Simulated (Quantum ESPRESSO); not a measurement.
**Angle-resolved view of monolayer H-NiS2**

How far below the vacuum do the levels of monolayer H-NiS2 lie, and where along the normal do they sit?

Main program and level: Quantum ESPRESSO 7.5; DFT, PBEsol, plane waves, ultrasoft GBRV pseudopotentials, scalar-relativistic.

## (1) The structure

Symmetry: P6_3/mmc, No. 194, hexagonal system. Conventional cell: a = 3.516 Å, b = 3.516 Å, c = 9.985 Å, α = 90.00°, β = 90.00°, γ = 120.00°. Nearest to Ni lie 6 S at 2.30 Å. S has 1 S at 2.14 Å and 3 Ni at 2.30 Å nearest. Farther neighbours and most contacts between anions are not listed.

Coordinates:

```cif
data_structure
_symmetry_space_group_name_H-M 'P 1'
_symmetry_Int_Tables_number 1
_cell_length_a 3.5163
_cell_length_b 3.5163
_cell_length_c 9.9846
_cell_angle_alpha 90.000
_cell_angle_beta 90.000
_cell_angle_gamma 120.000
_cell_volume 106.91
loop_
_atom_site_label
_atom_site_type_symbol
_atom_site_fract_x
_atom_site_fract_y
_atom_site_fract_z
_atom_site_occupancy
Ni1 Ni 0.33333 0.66667 0.25000 1
Ni2 Ni 0.66667 0.33333 0.75000 1
S3 S 0.66667 0.33333 0.35734 1
S4 S 0.66667 0.33333 0.14266 1
S5 S 0.33333 0.66667 0.85734 1
S6 S 0.33333 0.66667 0.64266 1
```

## (2) The crystal that the slab is cut from

The crystal itself, as given and without relaxation, is the reference for what the surface changes.

scf.in reads:

```
&control
  calculation = 'scf'
  prefix = 'pes'
  outdir = './tmp'
  pseudo_dir = './pp'
  tprnfor = .true.
  tstress = .true.
/
&system
  ibrav = 0
  nat = 6
  ntyp = 2
  ecutwfc = 40.0
  ecutrho = 200.0
  occupations = 'smearing'
  nbnd = 35
  smearing = 'fd'
  degauss = 0.00367
  nspin = 2
  starting_magnetization(1) = 0.056
/
&electrons
  conv_thr = 6e-09
  mixing_beta = 0.3
  electron_maxstep = 120
/
ATOMIC_SPECIES
Ni 58.6934 ni_pbesol_v1.4.uspp.F.UPF
S 32.0600 s_pbesol_v1.4.uspp.F.UPF
CELL_PARAMETERS angstrom
 3.516258106 0.000000000 0.000000000
 -1.758129053 3.045168846 0.000000000
 0.000000000 0.000000000 9.984633000
ATOMIC_POSITIONS crystal
Ni 0.333333333 0.666666667 0.250000000
Ni 0.666666667 0.333333333 0.750000000
S 0.666666667 0.333333333 0.357337000
S 0.666666667 0.333333333 0.142663000
S 0.333333333 0.666666667 0.857337000
S 0.333333333 0.666666667 0.642663000
K_POINTS automatic
6 6 4 0 0 0
```

Started as:

```bash
$ OMP_NUM_THREADS=1 mpirun -n 8 pw.x -nk 8 -in scf.in > scf.out
```

The log of the run:

```text
Program PWSCF v.7.5 starts

     This program is part of the open-source Quantum ESPRESSO suite
     for quantum simulation of materials; please cite
         "P. Giannozzi et al., J. Phys.:Condens. Matter 21 395502 (2009);
         "P. Giannozzi et al., J. Phys.:Condens. Matter 29 465901 (2017);
         "P. Giannozzi et al., J. Chem. Phys. 152 154105 (2020);
          URL
     in publications or presentations arising from this work. More details at

     Parallel version (MPI & OpenMP), running on       8 processor cores
     Number of MPI processes:                 8
     Threads/MPI process:                     1

     MPI processes distributed on     1 nodes
     234739 MiB available memory on the printing compute node when the environment starts

     Current dimensions of program PWSCF are:
     Max number of different atomic species (ntypx) = 10
     Max number of k-points (npk) =  40000
     Max angular momentum in pseudopotentials (lmaxx) =  4
     Message from routine setup:
     using ibrav=0 with symmetry is DISCOURAGED, use correct ibrav instead

     K-points division:     npool     =       8
     Subspace diagonalization in iterative solution of the eigenvalue problem:
     a serial algorithm will be used

     G-vector sticks info
     --------------------
     sticks:   dense  smooth     PW     G-vecs:    dense   smooth      PW
     Sum         595     499    151                34279    24717    4199

     Using Slab Decomposition

     bravais-lattice index     =            0
     lattice parameter (alat)  =       6.6448  a.u.
     unit-cell volume          =     721.4742 (a.u.)^3
     number of atoms/cell      =            6
     number of atomic types    =            2
     number of electrons       =        60.00
     number of Kohn-Sham states=           35
     kinetic-energy cutoff     =      40.0000  Ry
     charge density cutoff     =     200.0000  Ry
     scf convergence threshold =      6.0E-09
     mixing beta               =       0.3000
     number of iterations used =            8  plain     mixing
     Exchange-correlation= SLA  PW   PSX  PSC
                           (   1   4  10   8   0   0   0)

     celldm(1)=   6.644765  celldm(2)=   0.000000  celldm(3)=   0.000000
     celldm(4)=   0.000000  celldm(5)=   0.000000  celldm(6)=   0.000000

     crystal axes: (cart. coord. in units of alat)
               a(1) = (   1.000000   0.000000   0.000000 )
               a(2) = (  -0.500000   0.866025   0.000000 )
               a(3) = (   0.000000   0.000000   2.839562 )

     reciprocal axes: (cart. coord. in units 2 pi/alat)
               b(1) = (  1.000000  0.577350 -0.000000 )
               b(2) = (  0.000000  1.154701  0.000000 )
               b(3) = (  0.000000 -0.000000  0.352167 )

     PseudoPot. # 1 for Ni read from file:
     ./pp/ni_pbesol_v1.4.uspp.F.UPF
     Pseudo is Ultrasoft + core correction, Zval = 18.0
     Generated by new atomic code, or converted to UPF format
     Using radial grid of  865 points,  6 beta functions with:
                l(1) =   0
                l(2) =   0
                l(3) =   1
                l(4) =   1
                l(5) =   2
                l(6) =   2
     Q(r) pseudized with 10 coefficients,  rinner =    0.980   0.980   0.980
                                                       0.980   0.980

     PseudoPot. # 2 for S  read from file:
     ./pp/s_pbesol_v1.4.uspp.F.UPF
     Pseudo is Ultrasoft + core correction, Zval =  6.0
     Generated by new atomic code, or converted to UPF format
     Using radial grid of  907 points,  6 beta functions with:
                l(1) =   0
                l(2) =   0
                l(3) =   1
                l(4) =   1
                l(5) =   2
                l(6) =   2
     Q(r) pseudized with  8 coefficients,  rinner =    1.300   1.300   1.300
                                                       1.300   1.300

     atomic species   valence    mass     pseudopotential
     Ni               18.00    58.69340     Ni( 1.00)
     S                 6.00    32.06000     S ( 1.00)

     Starting magnetic structure
     atomic species   magnetization
     Ni              0.056
     S               0.000

     24 Sym. Ops., with inversion, found (12 have fractional translation)

   Cartesian axes

     site n.     atom                  positions (alat units)
         1        Ni     tau(   1) = (  -0.0000000   0.5773503   0.7098905  )
         2        Ni     tau(   2) = (   0.5000000   0.2886751   2.1296715  )
         3        S      tau(   3) = (   0.5000000   0.2886751   1.0146806  )
         4        S      tau(   4) = (   0.5000000   0.2886751   0.4051004  )
         5        S      tau(   5) = (  -0.0000000   0.5773503   2.4344616  )
         6        S      tau(   6) = (  -0.0000000   0.5773503   1.8248815  )

     number of k points=    21  Fermi-Dirac smearing, width (Ry)=  0.0037
                       cart. coord. in units 2pi/alat
        k(    1) = (   0.0000000   0.0000000   0.0000000), wk =   0.0069444
        k(    2) = (   0.0000000   0.0000000   0.0880417), wk =   0.0138889
        k(    3) = (   0.0000000   0.0000000  -0.1760835), wk =   0.0069444
        k(    4) = (   0.0000000   0.1924501   0.0000000), wk =   0.0416667
        k(    5) = (   0.0000000   0.1924501   0.0880417), wk =   0.0833333
        k(    6) = (   0.0000000   0.1924501  -0.1760835), wk =   0.0416667
        k(    7) = (   0.0000000   0.3849002   0.0000000), wk =   0.0416667
        k(    8) = (   0.0000000   0.3849002   0.0880417), wk =   0.0833333
        k(    9) = (   0.0000000   0.3849002  -0.1760835), wk =   0.0416667
        k(   10) = (   0.0000000  -0.5773503   0.0000000), wk =   0.0208333
        k(   11) = (   0.0000000  -0.5773503   0.0880417), wk =   0.0416667
        k(   12) = (   0.0000000  -0.5773503  -0.1760835), wk =   0.0208333
        k(   13) = (   0.1666667   0.2886751   0.0000000), wk =   0.0416667
        k(   14) = (   0.1666667   0.2886751   0.0880417), wk =   0.0833333
        k(   15) = (   0.1666667   0.2886751  -0.1760835), wk =   0.0416667
        k(   16) = (   0.1666667   0.4811252   0.0000000), wk =   0.0833333
        k(   17) = (   0.1666667   0.4811252   0.0880417), wk =   0.1666667
        k(   18) = (   0.1666667   0.4811252  -0.1760835), wk =   0.0833333
        k(   19) = (   0.3333333   0.5773503   0.0000000), wk =   0.0138889
        k(   20) = (   0.3333333   0.5773503   0.0880417), wk =   0.0277778
        k(   21) = (   0.3333333   0.5773503  -0.1760835), wk =   0.0138889

[...]
8.9877  10.7035  10.9808

          k = 0.0000 0.0000 0.0880 (  3086 PWs)   bands (ev):

   -94.7696 -94.7696 -55.6560 -55.6559 -55.1769 -55.1769 -55.1768 -55.1768
    -8.4174  -8.2839  -4.3851  -3.7986   1.4346   2.7894   3.3741   3.3741
     3.4073   3.4073   5.2781   5.2781   5.3409   5.3409   6.9426   7.0031
     8.5457   8.6368   8.6368   8.7362   8.7362   8.8913   8.8913   8.9773
     8.9773  10.4046  10.7465

          k = 0.0000 0.0000-0.1761 (  3134 PWs)   bands (ev):

   -94.7697 -94.7697 -55.6562 -55.6562 -55.1770 -55.1770 -55.1770 -55.1770
    -8.3531  -8.3531  -4.1065  -4.1065   2.0790   2.0790   3.3903   3.3903
     3.3903   3.3903   5.3090   5.3090   5.3090   5.3090   6.9509   6.9509
     8.6753   8.6753   8.6753   8.6753   8.9447   8.9447   8.9447   8.9447
     9.5344   9.5344  10.8619

          k = 0.0000 0.1925 0.0000 (  3083 PWs)   bands (ev):

   -94.7696 -94.7696 -55.6559 -55.6558 -55.1776 -55.1775 -55.1771 -55.1770
    -8.2441  -8.0703  -4.3007  -3.5393   1.3439   2.7046   2.8980   3.2903
     3.4416   3.5190   5.0540   5.0679   5.0704   5.1700   6.7437   6.8324
     7.8375   7.8664   7.9277   8.1211   8.2152   8.2943   8.5404   8.9166
     9.1909  11.1722  11.9237

          k = 0.0000 0.1925 0.0880 (  3095 PWs)   bands (ev):

[...]
9.1553  10.7729  11.9629

          k = 0.0000 0.1925-0.1761 (  3092 PWs)   bands (ev):

[...]
9.8668   9.8668  12.0613

          k = 0.0000 0.3849 0.0000 (  3088 PWs)   bands (ev):

[...]
9.4863  11.3707  12.0821

          k = 0.0000 0.3849 0.0880 (  3077 PWs)   bands (ev):

[...]
9.6686  10.9752  12.1700

          k = 0.0000 0.3849-0.1761 (  3060 PWs)   bands (ev):

[...]
10.2491  10.2491  12.3698

          k = 0.0000-0.5774 0.0000 (  3078 PWs)   bands (ev):

[...]
10.0690  11.3225  11.8555

          k = 0.0000-0.5774 0.0880 (  3088 PWs)   bands (ev):

[...]
10.1364  11.0161  11.9552

          k = 0.0000-0.5774-0.1761 (  3088 PWs)   bands (ev):

[...]
10.4708  10.4708  12.1909

          k = 0.1667 0.2887 0.0000 (  3075 PWs)   bands (ev):

[...]
9.3370  11.3915  13.4891

          k = 0.1667 0.2887 0.0880 (  3072 PWs)   bands (ev):

[...]
9.5703  10.9937  13.5240

          k = 0.1667 0.2887-0.1761 (  3078 PWs)   bands (ev):

[...]
10.2158  10.2158  13.6074

          k = 0.1667 0.4811 0.0000 (  3082 PWs)   bands (ev):

[...]
10.1143  11.3073  13.0064

          k = 0.1667 0.4811 0.0880 (  3082 PWs)   bands (ev):

[...]
k = 0.1667 0.4811-0.1761 (  3082 PWs)   bands (ev):

[...]
k = 0.3333 0.5774 0.0000 (  3063 PWs)   bands (ev):

[...]
k = 0.3333 0.5774 0.0880 (  3084 PWs)   bands (ev):

[...]
k = 0.3333 0.5774-0.1761 (  3084 PWs)   bands (ev):

[...]
------ SPIN DOWN ----------

          k = 0.0000 0.0000 0.0000 (  3085 PWs)   bands (ev):

[...]
k = 0.0000 0.0000 0.0880 (  3086 PWs)   bands (ev):

[...]
k = 0.0000 0.0000-0.1761 (  3134 PWs)   bands (ev):

[...]
k = 0.0000 0.1925 0.0000 (  3083 PWs)   bands (ev):

[...]
k = 0.0000 0.1925 0.0880 (  3095 PWs)   bands (ev):

[...]
k = 0.0000 0.1925-0.1761 (  3092 PWs)   bands (ev):

[...]
k = 0.0000 0.3849 0.0000 (  3088 PWs)   bands (ev):

[...]
k = 0.0000 0.3849 0.0880 (  3077 PWs)   bands (ev):

[...]
k = 0.0000 0.3849-0.1761 (  3060 PWs)   bands (ev):

[...]
k = 0.0000-0.5774 0.0000 (  3078 PWs)   bands (ev):

[...]
k = 0.0000-0.5774 0.0880 (  3088 PWs)   bands (ev):

[...]
k = 0.0000-0.5774-0.1761 (  3088 PWs)   bands (ev):

[...]
k = 0.1667 0.2887 0.0000 (  3075 PWs)   bands (ev):

[...]
k = 0.1667 0.2887 0.0880 (  3072 PWs)   bands (ev):

[...]
9.5703  10.9937  13.5240

          k = 0.1667 0.2887-0.1761 (  3078 PWs)   bands (ev):

[...]
10.2158  10.2158  13.6074

          k = 0.1667 0.4811 0.0000 (  3082 PWs)   bands (ev):

[...]
10.1144  11.3073  13.0064

          k = 0.1667 0.4811 0.0880 (  3082 PWs)   bands (ev):

[...]
10.1833  11.0034  13.2669

          k = 0.1667 0.4811-0.1761 (  3082 PWs)   bands (ev):

[...]
10.4903  10.4903  13.6250

          k = 0.3333 0.5774 0.0000 (  3063 PWs)   bands (ev):

[...]
10.8254  10.8254  12.8553

          k = 0.3333 0.5774 0.0880 (  3084 PWs)   bands (ev):

   -94.7694 -94.7694 -55.6556 -55.6556 -55.1791 -55.1791 -55.1786 -55.1785
    -7.3785  -7.3785  -3.2686  -3.2686   1.7174   1.7174   2.1813   2.3988
     3.0831   3.0831   3.5643   3.8309   5.1527   5.1527   6.1297   6.1326
     6.1934   6.1934   6.4908   6.4908   7.3092   7.3092   8.4717   8.9814
    10.6971  10.6971  13.2169

          k = 0.3333 0.5774-0.1761 (  3084 PWs)   bands (ev):

   -94.7694 -94.7694 -55.6556 -55.6556 -55.1792 -55.1792 -55.1786 -55.1786
    -7.3784  -7.3784  -3.2694  -3.2694   1.7714   1.7714   2.2795   2.2795
     2.9518   2.9518   3.7088   3.7088   5.3255   5.3255   6.1310   6.1310
     6.1356   6.1356   6.4813   6.4813   7.3127   7.3127   8.6975   8.6975
    10.5762  10.5762  14.1294

     the Fermi energy is     8.6278 ev

!    total energy              =    -782.26944571 Ry
     estimated scf accuracy    <          4.0E-09 Ry
     smearing contrib. (-TS)   =      -0.00156767 Ry
     internal energy E=F+TS    =    -782.26787804 Ry

     The total energy is F=E-TS. E is the sum of the following terms:
     one-electron contribution =    -699.89634792 Ry
     hartree contribution      =     373.22708207 Ry
     xc contribution           =    -103.81618137 Ry
     ewald contribution        =    -351.78243082 Ry

     total magnetization       =     0.00 Bohr mag/cell
     absolute magnetization    =     0.00 Bohr mag/cell

     convergence has been achieved in  24 iterations

     Forces acting on atoms (cartesian axes, Ry/au):

     atom    1 type  1   force =     0.00000000    0.00000000    0.00000000
     atom    2 type  1   force =    -0.00000000   -0.00000000    0.00000000
     atom    3 type  2   force =     0.00000000   -0.00000000   -0.00355145
     atom    4 type  2   force =    -0.00000000   -0.00000000    0.00355145
     atom    5 type  2   force =     0.00000000    0.00000000   -0.00355145
     atom    6 type  2   force =     0.00000000    0.00000000    0.00355145

     Total force =     0.007103     Total SCF correction =     0.000017

     Computing stress (Cartesian axis) and pressure

          total   stress  (Ry/bohr**3)                   (kbar)     P=      -48.26
  -0.00041082   0.00000000   0.00000000          -60.43        0.00        0.00
   0.00000000  -0.00041082  -0.00000000            0.00      -60.43       -0.00
   0.00000000  -0.00000000  -0.00016262            0.00       -0.00      -23.92

     XML data file, charge density, pseudopotentials, collected wavefunctions

     Called by init_run:

     Called by electrons:

     Called by c_bands:

     Called by *egterg:

     Called by h_psi:
                                        0.00s GPU  (     618 calls)

     General routines

     Parallel routines

=------------------------------------------------------------------------------=
   JOB DONE.
=------------------------------------------------------------------------------=
```

The job ended after 31 s (8 MPI ranks of Arm Neoverse V2, shared host; 4.1 min of CPU time).

Numbers from this step:

- free energy: -10643.3180 eV
- Fermi energy: 8.628 eV
- pressure: -4.826 GPa

At this lattice the functional leaves a pressure of -4.8 GPa, which narrows the bands against the functional's own equilibrium. The starting moments died away, so the state found is non-magnetic.

(Part 1 of 8 ends here.)

[Logs are printed without paths, hosts, clocks, repeated set-up lines and the standing remarks that a program may print on its own settings, such as how far it seeks lower states.]

[Hosts, paths, dates, database ids (printed as entryN), source tags and the programs' standing remarks are cut or masked in the printed files.]

[Maps of the electrostatic potential energy from the unnamed code leave out the sawtooth potential of an applied field or a dipole correction, so their vacuum need not be flat; work functions include it.]
